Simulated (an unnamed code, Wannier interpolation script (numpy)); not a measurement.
# Strain and the Hall conductivities of TaP, part 2 of 2

Aim: follow the Hall conductivities of TaP as the cell is strained.

unnamed code; PBE, plane waves, spinors with spin–orbit coupling; Wannier interpolation.

So far. Step 7 (Sums over the zone): The model follows the run's bands within 1.5 eV of the Fermi energy to 24 meV r.m.s. and 92 meV at worst, inside the 50 and 400 meV that were set as limits. Step 7 (Sums over the zone): On the meshes from coarse to fine the spin Hall component z:xy at 100 K reads -180, -138 and -148 (hbar/e) S/cm. The last step changes it by about 7 %.

## Step 8: The state with spin–orbit coupling, the unnamed code

Level of this step: PBE plane-wave DFT on spinors with spin-orbit coupling, PAW potentials (unnamed code).

The cell is changed (axial strain -0.040, counted from the unstrained cell), and the chain is run anew.

The cell differs from the one that the last finished run ended in (a 3.353 → 3.389 Å, b 3.353 → 3.389 Å, c 3.345 → 3.180 Å).

Input file input.yaml:

```yaml
crystal:
  lattice:
    - [3.38876924, 0.0, 0.0]
    - [-1.69438462, 2.93476025, 0.0]
    - [0.0, 0.0, 3.17953051]
  atoms:
    - { symbol: Ta, position: [0.66666667, 0.33333333, 0.0] }
    - { symbol: P, position: [0.0, 0.0, 0.5] }
kpoints:
  mp_grid: { grid: [7, 7, 7] }
  band_path:
    path:
      - [0.0, 0.0, 0.0]
      - [0.5, 1.0e-10, 0.0]
      - [0.3333333333, 0.3333333334, 0.0]
      - [0.0, 0.0, 0.0]
      - [0.0, 0.0, 0.5]
      - [0.5, 1.0e-10, 0.5]
    npoints: 15
scf:
  occupations: { method: fermi_dirac, width: 0.05 }
  n_extra_bands: 18
  max_iter: 120
  lower_state_search: "off"
hamiltonian:
  xc: pbe
magnetization:
  noncollinear: true
  spin_orbit: true
output:
  write_bands: true
  eigenvalues: true
checkpoint:
  write: ck
```

Run with:

```sh
dft run input.yaml --threads 4 --pin off --max-ram 9216MiB --backend cpu --events-out ev --progress --plain --runs-dir out
```

Numbers of over 12 decimals in the logs are rounded to 6 here.

The program printed:

```text
[...]
Crystal: 2 atoms, lattice volume = 31.621 Å³
Basis set: ecut = 420 eV, 611 PW (Γ)
Bands: 36, of which v1, the nominal top of the filled ones, is band 18 counted from 1 (17 counted from 0)
Symmetry: 12 space group operations + 12 with time reversal
[...]
k-points: 32 of 343 (time reversal used)
Projection manifold: j_resolved (fully-relativistic pseudo-atomic orbitals)
[...]
k-point 0: bands = [... 14 lower, 13.1113, 13.1113, 15.8063, 15.8063, 17.9599, 17.9599, 18.2397, 18.2397, ... 14 higher]
  k-point 1: bands = [... 14 lower, 13.2818, 13.2818, 15.8974, 15.8974, 16.8579, 16.8730, 16.8730, 17.1549, ... 14 higher]
  k-point 2: bands = [... 14 lower, 13.6322, 13.6704, 15.4683, 15.6750, 15.6750, 15.8544, 17.2719, 17.2719, ... 14 higher]
  k-point 31: bands = [... 14 lower, 12.7560, 12.8652, 15.2289, 15.3520, 18.7740, 18.8036, 20.0297, 20.1702, ... 14 higher]
[key lines of the parts left out:]
SCF converged after 7 iterations
Magnetization: |M| = 0.0000 μB,  M = (+0.0000, +0.0000, +0.0000) μB
Free energy (F): -10712.339618 eV
Fermi energy:    15.799460 eV
```

Run time: 4.4 s. Hardware: 4 threads of Arm Neoverse V1, shared host; peak memory 0.43 GiB; 16 s of CPU time.

Numbers from this step:

```
Fermi energy : 15.80 eV
```

The run, held to time reversal, converged; its Fermi energy lies at 15.80 eV on this program's zero.

## Step 9: Wannier functions

The Wannier step is made anew for this run.

Trial orbitals: Ta 6s, Ta 6p, Ta 5d, P 3s and P 3p (26 spinor functions). The windows are counted from the Fermi energy of the run before: outer to 39.5 eV above it, frozen to 3.0 eV.

input.yaml, the sections that differ from step 8:

```yaml
kpoints:
  mp_grid: { grid: [7, 7, 7] }
checkpoint:
  read: ck
output:
  wannier:
    kmesh: [5, 5, 4]
    projections:
      - { species: Ta, l: s, shell: 6 }
      - { species: Ta, l: p, shell: 6 }
      - { species: Ta, l: d, shell: 5 }
      - { species: P, l: s, shell: 3 }
      - { species: P, l: p, shell: 3 }
    seedname: w
    disentanglement:
      window: [2.13, 55.29]
      frozen_window: [2.13, 18.8]
      conv_tol: 1.0e-07
      mix: 1.0
    minimise: true
    stability_check: false
    conv_tol: 1.0e-05
    max_iter: 1500
    write_tb: true
# crystal, scf, hamiltonian, magnetization: as in step 8
```

The program printed:

```text
[...]
Crystal: 2 atoms, lattice volume = 31.621 Å³
Basis set: ecut = 420 eV, 611 PW (Γ)
Bands: 36, of which v1, the nominal top of the filled ones, is band 18 counted from 1 (17 counted from 0)
Symmetry: 12 space group operations + 12 with time reversal
[...]
k-points: 32 of 343 (time reversal used)
Projection manifold: j_resolved (fully-relativistic pseudo-atomic orbitals)
[...]
WARN: <dir> 862 periodic images of 854 elements of H(R) lie 4.88e-4 to 1.95e-3 Å beyond their element's nearest image, near the 9.77e-4 Å window within which an element is shared among its images; whether they share it moves the interpolated H(k) by 9.3e-2 eV (Frobenius norm, root mean square over the Brillouin zone); at the model's own mesh points H(k) does not change
[key lines of the parts left out:]
SCF converged after 2 iterations
Magnetization: |M| = 0.0000 μB,  M = (+0.0000, +0.0000, +0.0000) μB
Free energy (F): -10712.339618 eV
Fermi energy:    15.799478 eV
```

Elapsed: 22 s, on 4 threads; peak memory 0.63 GiB.

Read from the output:

| Quantity | Value |
| --- | --- |
| gauge-invariant spread | 24.00 Å² |
| total spread | 30.40 Å² |
| line searches of the spread | 496 |
| subspace iterations | 442 |

The run warns that some states missed the solver's threshold; the test on the path below shows whether that reached the model.

## Step 10: Berry-phase sums

The script again builds its own model from the overlaps and sums it.

Input file berry.in:

```
seed = w
model = projections
fermi_energy = 15.79946
temperature = 100
threads = 4
electrons = 10
meshes = 30 30 24  60 60 48  90 90 72
reduce_mesh = true
outer_window = 2.13 55.22
frozen_window = 2.13 18.80
subspace_iterations = 15
spread_steps = 150
start = atomic
l_leaves_out = 2  # p shells of the metals
broadening = 0.1
plane = -0.5 -0.0 -0.5  1 0 0  0 0 1
plane_points = 61
node_window = 0.2
node_mesh = 14
bands_file = bands.tsv
path = 0 0 0  0.5 1e-10 0  0.33333333 0.33333333 0  0 0 0  0 0 0.5  0.5 1e-10 0.5
check_window = 1.5
```

Run with:

```sh
python berry.py berry.in
```

The program printed:

```text
Wannier interpolation of Berry-phase quantities

 bands 78, functions 26, k-points 100 (5 5 4), neighbours 8
 states in the outer window: 60 to 68; frozen: 10 to 15
 subspace: Omega_I = 24.1807 A^2 after 15 iterations; least singular value of the projections 1.11e-01; spread descent 150 steps; share on the trial orbitals 0.9795
 total spread 30.4898 A^2
   n      centre (A)                     spread (A^2)
   1    1.4860    1.6359    0.0101     1.3235
   2    1.8866    1.6463    0.0101     1.3167
   3    1.3810    1.1510   -0.5856     1.3271
   4    2.0602    1.1733   -0.5500     1.3292
   5    2.3001    1.3860    0.4292     1.2912
   6    1.1389    1.3325    0.4651     1.2976
[...]
sums are averaged over 24 operations of the point group (12 with time reversal)
 Fermi level of the model for 10 electrons at 100 K: 15.6716 eV (-128 meV from the typed one)

 bands on the path within 1.5 eV of the Fermi level: miss against the run's own, r.m.s. 22.0 meV, largest 82 meV (463 levels)
 model ready after 17 s

 anomalous Hall conductivity at the Fermi level (S/cm)
   mesh            T = 0: yz          zx          xy    |  T: yz          zx          xy       seconds   points summed
   30   30   24          0.0         0.0         0.0  |         0.0         0.0         0.0       6.9     21600
   60   60   48          0.0         0.0         0.0  |         0.0         0.0         0.0       4.3     13300
   90   90   72          0.0         0.0         0.0  |         0.0         0.0         0.0      11.5     37000
 mesh 30 30 24: spin Hall z:xy x:yz y:zx    -128.6    -156.8    -108.7; orbital    2678.9    1646.0    1858.4; Nernst   0.000   0.000   0.000
 mesh 60 60 48: spin Hall z:xy x:yz y:zx    -184.9    -123.6     -31.1; orbital    2673.6    1641.6    1808.0; Nernst   0.000   0.000   0.000
 mesh 90 90 72: spin Hall z:xy x:yz y:zx    -198.0    -131.0     -32.9; orbital    2681.0    1643.4    1821.4; Nernst   0.000   0.000   0.000
 largest part removed by the averaging on the shifted mesh 30 30 24 (noise of model and mesh): ahc 6, shc 19, ohc 20

 at the Fermi level, T = 100 K: states below 10.000, density of states 0.351 /eV a cell
[...]
plasma energies xx yy zz (eV):    2.172    2.172    2.366
[...]
spin Hall conductivity ((hbar/e) S/cm); rows current, columns field
   x         0.0        0.0        0.0
             0.0        0.0     -131.0
             0.0       32.9        0.0
   y         0.0        0.0      131.0
             0.0        0.0        0.0
           -32.9        0.0        0.0
   z         0.0     -198.0        0.0
           198.0        0.0        0.0
             0.0        0.0        0.0
 orbital (atom-centred) Hall conductivity ((hbar/e) S/cm); rows current, columns field
   x         0.0        0.0        0.0
             0.0        0.0     1643.4
             0.0    -1821.4        0.0
   y         0.0        0.0    -1643.4
             0.0        0.0        0.0
          1821.4        0.0        0.0
   z         0.0     2681.0        0.0
         -2681.0        0.0        0.0
             0.0        0.0        0.0
[...]
curvature map on 61 x 61 points: largest |Omega| x y z (A^2)       35.7       24.6       80.2

 touching points of neighbouring bands within 0.2 eV: 5 found (1 s; the search isn't exhaustive)
    k (fractional)              lower band  E-EF (eV)  Chern number
   0.0000   0.0000   0.0000        9       0.135 line or unresolved
   0.0119  -0.0438   0.4815       11      -0.038 line or unresolved
  -0.0012   0.0006   0.2488       10       0.194 line or unresolved
   0.3845   0.3133  -0.4987        9      -0.176 line or unresolved
  -0.3282  -0.3397   0.0920        9      -0.056       -1

 done after 43 s
```

Run time: 44 s. Hardware: 4 threads; peak memory 0.41 GiB.

Counting electrons on the dense mesh moves the Fermi energy by -128 meV from the typed one; the mesh and smearing of the self-consistent run and the miss of the model all enter. All sums of the script use the moved value.

The model follows the run's bands within 1.5 eV of the Fermi energy to 22 meV r.m.s. and 82 meV at worst, inside the 50 and 400 meV that were set as limits.

On the meshes from coarse to fine the spin Hall component z:xy at 100 K reads -129, -185 and -198 (hbar/e) S/cm. The last step changes it by about 7 %.

## Step 11: Side by side

| run | spin Hall conductivity ((hbar/e) S/cm) | miss along the path near the Fermi energy, r.m.s. (eV) | core-minutes |
| --- | --- | --- | --- |
| unstrained | -189 | 0.0143 | 3.7 |
| volume strain +0.030 | -148 | 0.0236 | 4.1 |
| axial strain -0.040 | -198 | 0.0220 | 4.7 |

The runs together, line y:zx. The spin Hall conductivity, y:zx by shift of the Fermi energy, zero at the neutral filling; values in (hbar/e) S/cm:

| shift of the Fermi energy (eV) | unstrained | volume strain +0.030 | axial strain -0.040 |
| --- | --- | --- | --- |
| -1.50 | -1198 | -1080 | -916 |
| -1.35 | -379 | -507 | -422 |
| -1.20 | -91.8 | -176 | -243 |
| -1.05 | -153 | -172 | -220 |
| -0.95 | -162 | -160 | -215 |
| -0.80 | -198 | -214 | -168 |
| -0.65 | -186 | -191 | -90.3 |
| -0.50 | -265 | -248 | -37 |
| -0.35 | -319 | -302 | 0.8 |
| -0.20 | -364 | -324 | 83.9 |
| -0.05 | -300 | -268 | -0.5 |
| 0.00 | -316 | -311 | -32.9 |
| 0.05 | -373 | -361 | -76.8 |
| 0.20 | -332 | -323 | -171 |
| 0.35 | -368 | -366 | -258 |
| 0.50 | -238 | -265 | -191 |
| 0.65 | -61.5 | -50.4 | -107 |
| 0.80 | 50.5 | 68.1 | -15.7 |
| 0.95 | 108 | 116 | 67.1 |
| 1.05 | 147 | 138 | 82.9 |
| 1.20 | 160 | 140 | 112 |
| 1.35 | 124 | 47.2 | 90 |
| 1.50 | 122 | 90.8 | 106 |

The three components z:xy, x:yz and y:zx, in (ħ/e) S/cm:

| run | z:xy | x:yz | y:zx |
| --- | --- | --- | --- |
| unstrained | -189 | -273 | -316 |
| volume strain +0.030 | -148 | -340 | -311 |
| axial strain -0.040 | -198 | -131 | -33 |

## Step 12: Results

```
spin Hall conductivity z:xy, unstrained           : -189 (hbar/e) S/cm
spin Hall conductivity z:xy, volume strain +0.030 : -148 (hbar/e) S/cm
spin Hall conductivity z:xy, axial strain -0.040  : -198 (hbar/e) S/cm
```

**Reading.** The component that moves most, y:zx, spans -316 to -33 (ħ/e) S/cm over the 3 runs whose values stand, and z:xy spans -198 to -148. Atoms moved with the cell and were not relaxed. The key l_leaves_out is set in some of the runs alone, so the orbital Hall values in their logs rest on different operators. Some of the Wannier steps also ran the program's own minimisation, which adds to their cost and isn't used in the sums. Axial strain changes the main axis by the stated share at fixed volume. Only the intrinsic part is computed; wherever there are carriers, scattering adds side-jump and skew parts of either sign. The cell comes from a database of computed structures and need not be a phase that has been made.

[Logs and program files are shortened in this print: banners, set-up blocks, solver, clock and traceback lines can be left out without a mark of their own.]

[Logs are printed without paths, hosts, clocks, repeated set-up lines and the standing remarks that a program may print on its own settings, such as how far it seeks lower states.]

[Hosts, paths, dates, database ids (printed as entryN), source tags and the programs' standing remarks are cut or masked in the printed files.]

[Where a cell is said to come from a database of computed structures, the database is the Materials Project.]

[Lattice constants of own cells that a recipe calls measured were typed without a cited source.]
